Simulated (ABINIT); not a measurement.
# KI (Pm-3m): G0W0 in ABINIT against the plane-wave cutoff

How does the gap of KI (Pm-3m) converge in the plane-wave cutoff?

Method: LDA and many-body steps on it, plane waves, in ABINIT 10.8.3.

### 1. The structure

Symmetry: Pm-3m, No. 221, cubic system. The conventional cell has a = 4.291 Å, b = 4.291 Å, c = 4.291 Å, α = 90.00°, β = 90.00°, γ = 90.00°. Nearest to K lie 8 I at 3.72 Å. Nearest to I lie 8 K at 3.72 Å. Farther neighbours and most contacts between anions are not listed.

The cell and positions are those that the Materials Project relaxed with its own functionals (PBE, PBE+U or r2SCAN), kept fixed. This is not the form that KI usually takes at ambient conditions. Spin-orbit coupling is left out unless a step names it.

### 2. Empty states on the mesh, 2×2×2 mesh, 144 bands

This step: ABINIT 10.8.3; DFT, LDA, plane waves, norm-conserving pseudopotentials.

The sums over transitions need many empty states on a uniform mesh; this step solves for them.

run.abi

```
acell 3*1.0 Angstrom
rprim 
  4.291196660000 0.000000000000 0.000000000000
  0.000000000000 4.291196660000 0.000000000000
  0.000000000000 0.000000000000 4.291196660000
ntypat 2
znucl 19 53
natom 2
typat 1 2
xred 
  0.000000000000 0.000000000000 0.000000000000
  0.500000000000 0.500000000000 0.500000000000
pp_dirpath "pseudos"
pseudos "K.upf, I.upf"
ecut 32
ngkpt 2 2 2
nshiftk 1
shiftk 0 0 0
kptopt 1
chksymbreak 0
irdden 1
istwfk *1
nband 144
prtvol 0
optdriver 6
gwr_task "HDIAGO"
paral_kgb 0
occopt 1
indata_prefix "in"
outdata_prefix "out"
tmpdata_prefix "tmp"
```

Launch:

```bash
OMP_NUM_THREADS=1 mpirun -n 4 abinit run.abi > log
```

Numbers of over 12 decimals in the logs are rounded to 6 here.

What it wrote:

```text
.Version 10.8.3 of ABINIT. v10.8.2 released Aug 2026.

 Symmetries : space group Pm -3 m (#221); Bravais cP (primitive cubic)
[... echo of the input left out ...]
== DATASET  1 ==================================================================
-   mpi_nproc: 4, omp_nthreads: 1 (-1 if OMP is not activated)

--- !DatasetInfo
iteration_state: {dtset: 1, }
dimensions: {natom: 2, nkpt: 4, mband: 144, nsppol: 1, nspinor: 1, nspden: 1, mpw: 4636, }
cutoff_energies: {ecut:  32.0, pawecutdg:  -1.0, }
[...]
Indirect band gap semiconductor
 Fundamental gap:     2.984 (eV)
   VBM:     1.313 (eV) at k: [ 5.0000E-01,  5.0000E-01,  0.0000E+00]
   CBM:     4.297 (eV) at k: [ 0.0000E+00,  0.0000E+00,  0.0000E+00]
 Direct gap:         3.352 (eV) at k: [ 0.0000E+00,  0.0000E+00,  0.0000E+00]

== END DATASET(S) ==============================================================
================================================================================

 -outvars: echo values of variables after computation  --------
           etotal      0.0000000000E+00
            nband         144
             nkpt           4
          spgroup         221
 [... the other variables as echoed above ...]

 Calculation completed.
```

The job ended after 69 s (4 MPI ranks of Arm Neoverse V1, shared host; peak memory 4.8 GiB).

Numbers from this step:

| Item | Value |
| --- | --- |
| gap | 2.984 eV |
| k of the valence top | 0.5, 0.5, 0 |
| k of the conduction bottom | 0, 0, 0 |
| least direct gap | 3.352 eV |
| k points computed | 4 |
| lowest point of the top converged band, above the valence top | 69.7366 eV |

On this mesh the gap is 2.984 eV.

The density comes from a self-consistent run that is not shown.

### 3. Empty states on the mesh, 2×2×2 mesh, 44 bands

run.abi, as its differences from that of step 2:

```diff
@@ -14,3 +14,3 @@
 pseudos "K.upf, I.upf"
-ecut 32
+ecut 19
 ngkpt 2 2 2
@@ -20,10 +20,10 @@
 chksymbreak 0
+iscf -2
 irdden 1
 istwfk *1
-nband 144
+nband 44
+nbdbuf 4
+tolwfr 1e-09
+nstep 60
 prtvol 0
-optdriver 6
-gwr_task "HDIAGO"
-paral_kgb 0
-occopt 1
 indata_prefix "in"
```

What it wrote:

```text
.Version 10.8.3 of ABINIT. v10.8.2 released Aug 2026.

 Symmetries : space group Pm -3 m (#221); Bravais cP (primitive cubic)
[... echo of the input left out ...]
== DATASET  1 ==================================================================
-   mpi_nproc: 4, omp_nthreads: 1 (-1 if OMP is not activated)

--- !DatasetInfo
iteration_state: {dtset: 1, }
dimensions: {natom: 2, nkpt: 4, mband: 44, nsppol: 1, nspinor: 1, nspden: 1, mpw: 2176, }
cutoff_energies: {ecut:  19.0, pawecutdg:  -1.0, }
[...]
0.56555    0.69190    0.72806    0.72806    0.75091    0.89209    0.89209    0.89209
   0.99466    0.99466    0.99466    1.02844    1.02844    1.02844    1.05049    1.05049
   1.06299    1.20950    1.20950    1.21186
 prteigrs : prtvol=0 or 1, do not print more k-points.

== END DATASET(S) ==============================================================
================================================================================

 -outvars: echo values of variables after computation  --------
            nband          44
             nkpt           4
          spgroup         221
 [... the other variables as echoed above ...]

 Calculation completed.
```

Elapsed: 3.6 s, on 4 MPI ranks; peak memory 0.23 GiB; 14 s of CPU time.

Numbers from this step:

```
gap                                                           : 3.001 eV
k of the valence top                                          : 0.5, 0.5, 0
k of the conduction bottom                                    : 0, 0, 0
least direct gap                                              : 3.370 eV
k points computed                                             : 4
lowest point of the top converged band, above the valence top : 27.27 eV
```

On this mesh the gap is 3.001 eV.

### 4. Empty states on the mesh, 2×2×2 mesh, 44 bands

run.abi, as its differences from that of step 3:

```diff
@@ -14,3 +14,3 @@
 pseudos "K.upf, I.upf"
-ecut 19
+ecut 26
 ngkpt 2 2 2
```

What it wrote:

```text
.Version 10.8.3 of ABINIT. v10.8.2 released Aug 2026.

 Symmetries : space group Pm -3 m (#221); Bravais cP (primitive cubic)
[... echo of the input left out ...]
== DATASET  1 ==================================================================
-   mpi_nproc: 4, omp_nthreads: 1 (-1 if OMP is not activated)

--- !DatasetInfo
iteration_state: {dtset: 1, }
dimensions: {natom: 2, nkpt: 4, mband: 44, nsppol: 1, nspinor: 1, nspden: 1, mpw: 3407, }
cutoff_energies: {ecut:  26.0, pawecutdg:  -1.0, }
[...]
0.56127    0.69070    0.71651    0.71651    0.75086    0.89212    0.89212    0.89212
   0.98254    0.98254    0.98254    1.02836    1.02836    1.02836    1.04910    1.04910
   1.06202    1.20943    1.20943    1.21080
 prteigrs : prtvol=0 or 1, do not print more k-points.

== END DATASET(S) ==============================================================
================================================================================

 -outvars: echo values of variables after computation  --------
            nband          44
             nkpt           4
          spgroup         221
 [... the other variables as echoed above ...]

 Calculation completed.
```

Run time: 5.6 s. Hardware: 4 MPI ranks; peak memory 0.25 GiB.

This step gave:

* gap: 2.985 eV
* k of the valence top: 0.5, 0.5, 0
* k of the conduction bottom: 0, 0, 0
* least direct gap: 3.353 eV
* k points computed: 4
* lowest point of the top converged band, above the valence top: 27.23 eV

On this mesh the gap is 2.985 eV.

### 5. Empty states on the mesh, 2×2×2 mesh, 44 bands

run.abi, as its differences from that of step 4:

```diff
@@ -14,3 +14,3 @@
 pseudos "K.upf, I.upf"
-ecut 26
+ecut 40
 ngkpt 2 2 2
```

What it wrote:

```text
.Version 10.8.3 of ABINIT. v10.8.2 released Aug 2026.

 Symmetries : space group Pm -3 m (#221); Bravais cP (primitive cubic)
[... echo of the input left out ...]
== DATASET  1 ==================================================================
-   mpi_nproc: 4, omp_nthreads: 1 (-1 if OMP is not activated)

--- !DatasetInfo
iteration_state: {dtset: 1, }
dimensions: {natom: 2, nkpt: 4, mband: 44, nsppol: 1, nspinor: 1, nspden: 1, mpw: 6488, }
cutoff_energies: {ecut:  40.0, pawecutdg:  -1.0, }
[...]
0.56079    0.69059    0.71535    0.71535    0.75086    0.89209    0.89209    0.89209
   0.98087    0.98087    0.98087    1.02836    1.02836    1.02836    1.04890    1.04890
   1.06195    1.20944    1.20944    1.21004
 prteigrs : prtvol=0 or 1, do not print more k-points.

== END DATASET(S) ==============================================================
================================================================================

 -outvars: echo values of variables after computation  --------
            nband          44
             nkpt           4
          spgroup         221
 [... the other variables as echoed above ...]

 Calculation completed.
```

Wall time 8.3 s (4 MPI ranks); peak memory 0.29 GiB; 33 s of CPU time.

This step gave:

| Quantity | Value |
| --- | --- |
| gap | 2.984 eV |
| k of the valence top | 0.5, 0.5, 0 |
| k of the conduction bottom | 0, 0, 0 |
| least direct gap | 3.352 eV |
| k points computed | 4 |
| lowest point of the top converged band, above the valence top | 27.23 eV |

On this mesh the gap is 2.984 eV.

### 6. Screening, 2×2×2 mesh, 40 bands, screening to 106.1 eV

The RPA dielectric matrix is built and inverted for each q.

This step: RPA screening on LDA, plane waves, norm-conserving pseudopotentials.

run.abi, as its differences from that of step 5:

```diff
@@ -14,3 +14,3 @@
 pseudos "K.upf, I.upf"
-ecut 40
+ecut 19
 ngkpt 2 2 2
@@ -20,10 +20,11 @@
 chksymbreak 0
-iscf -2
-irdden 1
 istwfk *1
-nband 44
-nbdbuf 4
-tolwfr 1e-09
-nstep 60
-prtvol 0
+occopt 1
+irdwfk 1
+optdriver 3
+nband 40
+ecuteps 3.9
+inclvkb 2
+awtr 1
+symchi 1
 indata_prefix "in"
```

What it wrote:

```text
.Version 10.8.3 of ABINIT. v10.8.2 released Aug 2026.

 Symmetries : space group Pm -3 m (#221); Bravais cP (primitive cubic)
[... echo of the input left out ...]
== DATASET  1 ==================================================================
-   mpi_nproc: 4, omp_nthreads: 1 (-1 if OMP is not activated)

--- !DatasetInfo
iteration_state: {dtset: 1, }
dimensions: {natom: 2, nkpt: 4, mband: 40, nsppol: 1, nspinor: 1, nspden: 1, mpw: 2176, }
cutoff_energies: {ecut:  19.0, pawecutdg:  -1.0, }
electrons: {nelect:   1.60000000E+01, charge:   0.00000000E+00, occopt:   1.00000000E+00, tsmear:   1.00000000E-02, }

 SCREENING: Calculation of the susceptibility and dielectric matrices

 Based on a program developped by R.W. Godby, V. Olevano, G. Onida, and L. Reining.
 Incorporated in ABINIT by V. Olevano, G.-M. Rignanese, and M. Torrent.
.Using double precision arithmetic ; gwpc =  8

[... cell and pseudopotentials left out ...]
--------------------------------------------------------------------------------

 ==== K-mesh for the wavefunctions ====
 Number of points in the irreducible wedge :     4
[... list of points left out ...]
 Together with 48 symmetry operations and time-reversal symmetry
 yields     8 points in the full Brillouin Zone.

 ==== Q-mesh for the screening function ====
 Number of points in the irreducible wedge :     4
[... list of points left out ...]
 Together with 48 symmetry operations and time-reversal symmetry
 yields     8 points in the full Brillouin Zone.

 setmesh: FFT mesh size selected  =    24x   24x   24
          total number of points  =        13824

 vcoul_init : cutoff-mode = AUXILIARY_FUNCTION
 q-points for optical limit:   1
     1)      0.000010    0.000020    0.000030

- screening: taking advantage of time-reversal symmetry
- Maximum band index for partially occupied states nbvw = 8
- Remaining bands to be divided among processors   nbcw = 32
- Number of bands treated by each node ~8

 Number of electrons calculated from density =   16.0000; Expected =   16.0000
 average of density, n =  0.030005
 r_s =    1.9964
 omega_plasma =   16.7090 [eV]

 calculating chi0 at frequencies [eV] :
  1    0.000000E+00    0.000000E+00
  2    0.000000E+00    1.670897E+01

--------------------------------------------------------------------------------
  q-point number  1        q = ( 0.000000, 0.000000, 0.000000) [r.l.u.]
--------------------------------------------------------------------------------
[... chi0 elements left out ...]
 For q-point:  0.000010 0.000020 0.000030
  dielectric constant =   4.7624
  dielectric constant without local fields =   5.7079

  Average fulfillment of the sum rule on Im[epsilon] for q-point    1 :     56.27  [%]
[... wings left out ...]
  q-point number  2        q = ( 0.500000, 0.000000, 0.000000) [r.l.u.]
--------------------------------------------------------------------------------
[... chi0 elements left out ...]
  Average fulfillment of the sum rule on Im[epsilon] for q-point    2 :     69.97  [%]

 [... 2 further q-points ...]
```

Wall time 2.8 s (4 MPI ranks); peak memory 0.09 GiB; 11 s of CPU time.

This step gave:

* ε∞ with local fields, on this mesh, along the program's q direction: 4.762
* the same without local fields: 5.708
* plasma frequency: 16.71 eV
* plane waves in the screening matrix: 179

Local fields lower ε∞ by 17 %. On a Γ-centred mesh this coarse the value itself is usually too large, while a short band sum pulls it down.

### 7. 19 Ha

This step: G0W0 on LDA, plane waves, norm-conserving pseudopotentials.

run.abi, as its differences from that of step 6:

```diff
@@ -23,8 +23,17 @@
 irdwfk 1
-optdriver 3
+optdriver 4
 nband 40
+gwcalctyp 0
+ecutsigx 19
+symsigma 1
+nkptgw 2
+kptgw 
+  0.5000000000 0.5000000000 0.0000000000
+  0.0000000000 0.0000000000 0.0000000000
+bdgw 
+  6 10
+  6 11
 ecuteps 3.9
-inclvkb 2
-awtr 1
-symchi 1
+irdscr 1
+ppmodel 1
 indata_prefix "in"
```

What it wrote:

```text
.Version 10.8.3 of ABINIT. v10.8.2 released Aug 2026.

 Symmetries : space group Pm -3 m (#221); Bravais cP (primitive cubic)
[... echo of the input left out ...]
== DATASET  1 ==================================================================
-   mpi_nproc: 4, omp_nthreads: 1 (-1 if OMP is not activated)

--- !DatasetInfo
iteration_state: {dtset: 1, }
dimensions: {natom: 2, nkpt: 4, mband: 40, nsppol: 1, nspinor: 1, nspden: 1, mpw: 2176, }
cutoff_energies: {ecut:  19.0, pawecutdg:  -1.0, }
electrons: {nelect:   1.60000000E+01, charge:   0.00000000E+00, occopt:   1.00000000E+00, tsmear:   1.00000000E-02, }

 SIGMA: Calculation of the GW corrections

 Based on a program developped by R.W. Godby, V. Olevano, G. Onida, and L. Reining.
 Incorporated in ABINIT by V. Olevano, G.-M. Rignanese, and M. Torrent.
.Using double precision arithmetic ; gwpc =  8

[... cell and pseudopotentials left out ...]
--------------------------------------------------------------------------------

 ==== K-mesh for the wavefunctions ====
 Number of points in the irreducible wedge :     4
[... list of points left out ...]
 Together with 48 symmetry operations and time-reversal symmetry
 yields     8 points in the full Brillouin Zone.

 ==== Q-mesh for screening function ====
 Number of points in the irreducible wedge :     4
[... list of points left out ...]
 Together with 48 symmetry operations and time-reversal symmetry
 yields     8 points in the full Brillouin Zone.

 vcoul_init : cutoff-mode = AUXILIARY_FUNCTION
 q-points for optical limit:   1
     1)      0.000010    0.000020    0.000030
 setmesh: FFT mesh size selected  =    32x   32x   32
          total number of points  =        32768

 Number of electrons calculated from density =   16.0000; Expected =   16.0000
 average of density, n =  0.030005
 r_s =    1.9964
 omega_plasma =   16.7090 [eV]

 === KS Band Gaps ===
  >>>> For spin  1
   Minimum direct gap =   3.3700 [eV], located at k-point      :   0.0000  0.0000  0.0000
   Fundamental gap    =   3.0009 [eV], Top of valence bands at :   0.5000  0.5000  0.0000
                                       Bottom of conduction at :   0.0000  0.0000  0.0000
 SIGMA fundamental parameters:
 PLASMON POLE MODEL  1
 number of plane-waves for SigmaX                 2103
 number of plane-waves for SigmaC and W            179
 number of plane-waves for wavefunctions          2103
 number of bands                                    40
 number of independent spin polarizations            1
 number of spinorial components                      1
 number of k-points in IBZ                           4
 number of q-points in IBZ                           4
 number of symmetry operations                      48
 number of k-points in BZ                            8
 number of q-points in BZ                            8
 number of frequencies for dSigma/dE                 9
 frequency step for dSigma/dE [eV]                0.25
 number of omega for Sigma on real axis              0
 max omega for Sigma on real axis  [eV]           0.00
 zcut for avoiding poles [eV]                     0.10

 EPSILON^-1 parameters (SCR file):
 dimension of the eps^-1 matrix on file            179
 dimension of the eps^-1 matrix used               179
 number of plane-waves for wavefunctions          2103
 number of bands                                    40
 number of q-points in IBZ                           4
 number of frequencies                               2
 number of real frequencies                          1
 number of imag frequencies                          1

 matrix elements of self-energy operator (all in [eV])

 Perturbative Calculation

--- !SelfEnergy_ee
iteration_state: {dtset: 1, }
kpoint     : [   0.500,    0.500,    0.000, ]
spin       : 1
KS_gap     :    3.683
QP_gap     :    5.470
Delta_QP_KS:    1.786
data: !SigmaeeData |
     Band     E0 <VxcDFT>   SigX SigC(E0)      Z dSigC/dE  Sig(E)    E-E0       E
        6  -0.424 -10.323 -13.511   2.183   0.802  -0.247 -11.129  -0.806  -1.230
        7  -0.424 -10.323 -13.511   2.183   0.802  -0.247 -11.129  -0.806  -1.230
        8   1.319 -11.348 -14.380   2.263   0.807  -0.239 -11.968  -0.621   0.698
        9   5.003  -7.379  -3.026  -2.956   0.834  -0.198  -6.213   1.165   6.168
       10   6.851  -8.444  -3.542  -2.981   0.833  -0.201  -6.844   1.601   8.452

--- !SelfEnergy_ee
iteration_state: {dtset: 1, }
kpoint     : [   0.000,    0.000,    0.000, ]
spin       : 1
KS_gap     :    3.370
QP_gap     :    5.232
Delta_QP_KS:    1.862
data: !SigmaeeData |
     Band     E0 <VxcDFT>   SigX SigC(E0)      Z dSigC/dE  Sig(E)    E-E0       E
        6   0.950 -11.104 -14.168   2.232   0.806  -0.241 -11.774  -0.670   0.280
        7   0.950 -11.104 -14.168   2.232   0.806  -0.241 -11.774  -0.670   0.280
        8   0.950 -11.104 -14.168   2.232   0.806  -0.241 -11.774  -0.670   0.280
        9   4.320  -7.542  -3.039  -3.076   0.835  -0.198  -6.350   1.192   5.512
       10   5.914  -7.702  -3.109  -2.955   0.833  -0.200  -6.337   1.365   7.279
       11   5.914  -7.702  -3.109  -2.955   0.833  -0.200  -6.337   1.365   7.279

== END DATASET(S) ==============================================================
================================================================================

 -outvars: echo values of variables after computation  --------
           etotal      0.0000000000E+00
            nband          40
             nkpt           4
          spgroup         221
 [... the other variables as echoed above ...]

 Calculation completed.
```

Run time: 3.3 s. Hardware: 4 MPI ranks; peak memory 0.36 GiB; 13 s of CPU time.

Numbers from this step:

```
G0W0 gap on the points computed              : 4.814 eV
starting gap on the mesh                     : 3.001 eV
k of the valence top                         : 0.5, 0.5, 0
k of the conduction bottom                   : 0, 0, 0
Z at the valence top                         : 0.807
Z at the conduction bottom                   : 0.835
least direct G0W0 gap on the computed points : 5.232 eV
```

(Continued in part 2 of 2.)

[Paths, hosts, dates, memory and timing lines, banners, echoed tables and standing remarks are left out of the program output.]

[Logs are printed without paths, hosts, clocks, repeated set-up lines and the standing remarks that a program may print on its own settings, such as how far it seeks lower states.]

[Runs of the session that timed out or met a known fault of the program may be left out.]

[Hosts, paths, dates, database ids (printed as entryN), source tags and the programs' standing remarks are cut or masked in the printed files.]

[G0W0 gaps are taken among the corrected bands and points alone; a level outside them can change the order at an edge.]

[Where the unnamed code stands beside ABINIT at settings called matched, ABINIT's density can come from a denser mesh and the files from another edition; pairs whose starting gaps differed by over 0.03 eV were left out, so agreement reads better than it is.]
